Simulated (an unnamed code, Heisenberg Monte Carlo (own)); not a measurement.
**BaMn2P2: checking a spin model with pencil and paper**

Given the computed couplings of BaMn2P2, work out by hand what they imply, and check the program's own numbers.

Calculated with the unnamed code; PBE; plane-wave spin-polarised DFT, collinear, default PAW files, exchange couplings from one run's states.

The experiments to compare with:

For BaMn2P2, ThCr2Si2-type tetragonal (Sn-flux-grown single crystal), “BaMn2P2: Highest magnetic ordering temperature 122-pnictide compound” (2024, arxiv:2402.06432) gives, by anisotropic magnetic susceptibility: ordering temperature (Neel temperature) 795 ± 15 K.

In doubt: couplings from runs with rigid moments are approximate, which bears on exchange couplings and what follows from them.

## (1) The starting structure

The structure is tetragonal, space group I4/mmm (No. 139). Conventional cell: a = 4.037 Å, b = 4.037 Å, c = 13.061 Å, α = 90.00°, β = 90.00°, γ = 90.00°. Nearest to Ba lie 8 P at 3.41 Å. Mn has 4 P at 2.46 Å nearest. Nearest to P lie 4 Mn at 2.46 Å and 4 Ba at 3.41 Å. Farther neighbours are not listed.

## (2) What the run gave

Contents of input.yaml:

```yaml
crystal:
  lattice:
    - [-2.0185, 2.0185, 6.5305]
    - [2.0185, -2.0185, 6.5305]
    - [2.0185, 2.0185, -6.5305]
  atoms:
    - { symbol: Ba, position: [0.0, 0.0, 0.0] }
    - { symbol: Mn, position: [0.75, 0.25, 0.5], spin: 3.3 }
    - { symbol: Mn, position: [0.25, 0.75, 0.5], spin: -3.3 }
    - { symbol: P, position: [0.357, 0.357, 0.0] }
    - { symbol: P, position: [0.643, 0.643, 0.0] }
magnetization:
  spin_polarized: true
kpoints:
  mp_grid: { grid: [16, 16, 16] }
  band_path:
    path:
      - [0.0, 0.0, 0.0]
      - [0.0, 0.0, 0.5]
      - [0.25, 0.25, 0.25]
      - [0.0, 0.5, 0.0]
      - [0.0, 0.0, 0.0]
      - [0.5, 0.5, -0.5]
      - [0.2738838672, 0.7261161328, -0.2738838672]
    npoints: 11
hamiltonian:
  xc: pbe
scf:
  occupations: { method: fermi_dirac, width: 0.05 }
  lower_state_search: "off"
output:
  write_bands: true
  eigenstates:
    nscf_kmesh: { grid: [16, 16, 16] }
    top_band: c50
    exchange_couplings: { magnetic: [{ species: Mn }] }
checkpoint:
  read: ground.run
```

Started as:

```bash
$ dft run input.yaml --threads 4 --pin off --max-ram 8192MiB --backend cpu --events-out ev --progress --plain --runs-dir out
```

Numbers of over 12 decimals in the logs are rounded to 6 here.

Output:

```text
[...]
k-point 0 ↑: bands = [... 21 lower, 8.1665, 10.2244, 10.2244, 10.3688, 10.7602, 10.8509, 11.7636, 12.3563, ... 5 higher]
  k-point 1 ↑: bands = [... 21 lower, 8.2141, 10.0173, 10.0814, 10.3566, 10.8140, 10.9872, 11.7545, 12.4072, ... 5 higher]
  k-point 2 ↑: bands = [... 21 lower, 8.2637, 9.6665, 9.8118, 10.2601, 10.8569, 11.2031, 11.7473, 12.2241, ... 5 higher]
  k-point 348 ↓: bands = [... 21 lower, 8.6157, 9.1342, 10.2827, 10.2827, 10.6461, 10.7024, 11.7668, 12.0577, ... 5 higher]
[key lines of the parts left out:]
SCF converged after 3 iterations
Magnetization: 0.0000 μB (25.0000 up, 25.0000 down)
Free energy (F): -15262.453654 eV
Fermi energy:    10.433665 eV
```

Wall time 6.5 min (4 threads of Arm Neoverse V2, shared host); peak memory 3 GiB.

No rotation is typed; constrained moments failed or did not fit here, and the run fell back to rigid ones.

This run about the antiferromagnetic state, at rigid moments, gave the couplings below. The convention is E = −Σ J_ij e_i·e_j over ordered pairs of unit vectors, so every pair counts twice and J > 0 favours parallel moments. The Mn atoms that carry the moments see the same couplings, so one of them stands for all; s is +1 for neighbours whose moment is parallel in this state and −1 for opposed ones.

| distance (Å) | neighbours z | s | J (meV) |
| --- | --- | --- | --- |
| 2.85 | 4 | -1 | -58.3 |
| 4.04 | 4 | +1 | -26.1 |
| 5.71 | 4 | +1 | 3.83 |
| 6.38 | 8 | -1 | 0.884 |
| 6.53 | 2 | -1 | -4.83 |
| 7.13 | 8 | +1 | -0.449 |
| 7.68 | 4 | -1 | 0.263 |
| 7.68 | 4 | -1 | -1.31 |
| 8.07 | 4 | +1 | 1.27 |
| 8.56 | 4 | -1 | 0.433 |

Shells beyond 8.56 Å are left out: from this cut on the running sum stays, over the next shells, within 2.5 % of the sum out to 11.4 Å, so closeness to the program's value is partly built in; the exercise shows the formula.

## (3) Mean-field temperature

Replace the neighbours of one spin by their thermal mean, ⟨e_j⟩ = s_j m ẑ. Since each pair enters the energy twice, the spin feels E = −h e_z with h = 2 J₀ m and J₀ = Σ z s J. A classical unit vector in this field has m = L(h/k_BT), and the Langevin function starts as L(x) ≈ x/3. A solution with m ≠ 0 first appears where 2 J₀/(3 k_BT) = 1.

| distance (Å) | z × s × J | term (meV) | running J₀ (meV) | 2 J₀/3k_B (K) |
| --- | --- | --- | --- | --- |
| 2.85 | 4 × (-1) × (-58.3) | 233 | 233 | 1804 |
| 4.04 | 4 × (+1) × (-26.1) | -104 | 129 | 996 |
| 5.71 | 4 × (+1) × (3.83) | 15.3 | 144 | 1115 |
| 6.38 | 8 × (-1) × (0.884) | -7.07 | 137 | 1060 |
| 6.53 | 2 × (-1) × (-4.83) | 9.66 | 147 | 1135 |
| 7.13 | 8 × (+1) × (-0.449) | -3.59 | 143 | 1107 |
| 7.68 | 4 × (-1) × (0.263) | -1.05 | 142 | 1099 |
| 7.68 | 4 × (-1) × (-1.31) | 5.24 | 147 | 1140 |
| 8.07 | 4 × (+1) × (1.27) | 5.08 | 152 | 1179 |
| 8.56 | 4 × (-1) × (0.433) | -1.73 | 151 | 1166 |

With k_B = 0.08617 meV/K: T = 2 × 150.7 / (3 × 0.08617) = 1166 K. The program, summing all shells, gives 1139 K.

## (4) A check against total energies

The energy of a collinear order is −Σ z s J a spin, with the signs s of that order. Summed by program over every pair out to 11.4 Å, against the free energies of self-consistent runs at a smearing of 0.05 eV (meV a magnetic atom, above «antiferro +−»; q in fractions of the reciprocal vectors of the smallest cell):

| typed order | from the couplings | self-consistent | largest moment (μB) |
| --- | --- | --- | --- |
| antiferro q=(0,0,1/2) +−+− | 24.1 | 153 | 3.29 |
| antiferro q=(0,1/2,0) +−+− | 162 | 189 | 3.11 |
| ferro ++ | 467 | 359 | 2.19 |

## (5) What came out

```
J₀ from the table                     : 151 meV
mean-field temperature by hand        : 1166 K
mean-field temperature of the program : 1139 K
```

What this shows: The table gives J₀ = 151 meV and a mean-field temperature of 1166 K, 2.3 % from the program's value. Summed by distance, the neighbours at 2.85 Å support the order most, with 233 meV. The negative terms, 5 of 10, work against the order and lower J₀ by 118 meV together. The couplings miss the energies of the other orders by up to 84 %; leaving out the last 1 Å of pairs moves the sums by up to 1.23 meV. Fluctuations lower the estimate: 354 K by Tyablikov, 447 K by Monte Carlo (own code), smoothed heat-capacity peak and 503 K by its susceptibility peak, against 1139 K in mean field. Possible causes of the miss against experiment: rigid moments can miss the size of the couplings.

**Limits.** The temperatures are classical; quantum spins would order higher, so which level comes nearest to experiment can rest on a cancellation. On simple test lattices, Monte Carlo cells of this size put the heat-capacity peak about 5 % under the transition. This exercise is set only for crystals whose listed pairs give the program's mean-field value within 4 %, so that agreement is no test of the method. Temperatures are for classical spins of fixed length. Couplings at rigid moments can miss size and sign. The cell is a database entry; whether it is the phase that this substance takes at low temperature was not checked, so the results belong to this structure alone. The program's own search for lower states was off in the run that this rests on.

Computed beside measured:

```
                quantity  measured  mean field, by hand      Tyablikov  Monte Carlo (own code), smoothed heat-capacity peak  its susceptibility peak
ordering temperature (K)       795       1166 (+46.6 %)  354 (-55.5 %)                                        447 (-43.8 %)            503 (-36.8 %)
```

Measured values from arxiv:2402.06432 (2024).

How well it matches: For the ordering temperature, of the levels listed nearest comes its susceptibility peak (-36.8 %) and farthest Tyablikov (-55.5 %). No cell relaxation is part of this session.

[Logs and program files are shortened in this print: banners, set-up blocks, solver, clock and traceback lines can be left out without a mark of their own.]

[Logs are printed without paths, hosts, clocks, repeated set-up lines and the standing remarks that a program may print on its own settings, such as how far it seeks lower states.]

[Hosts, paths, dates, database ids (printed as entryN), source tags and the programs' standing remarks are cut or masked in the printed files.]

[Where a cell is said to come from a database of computed structures, the database is the Materials Project.]
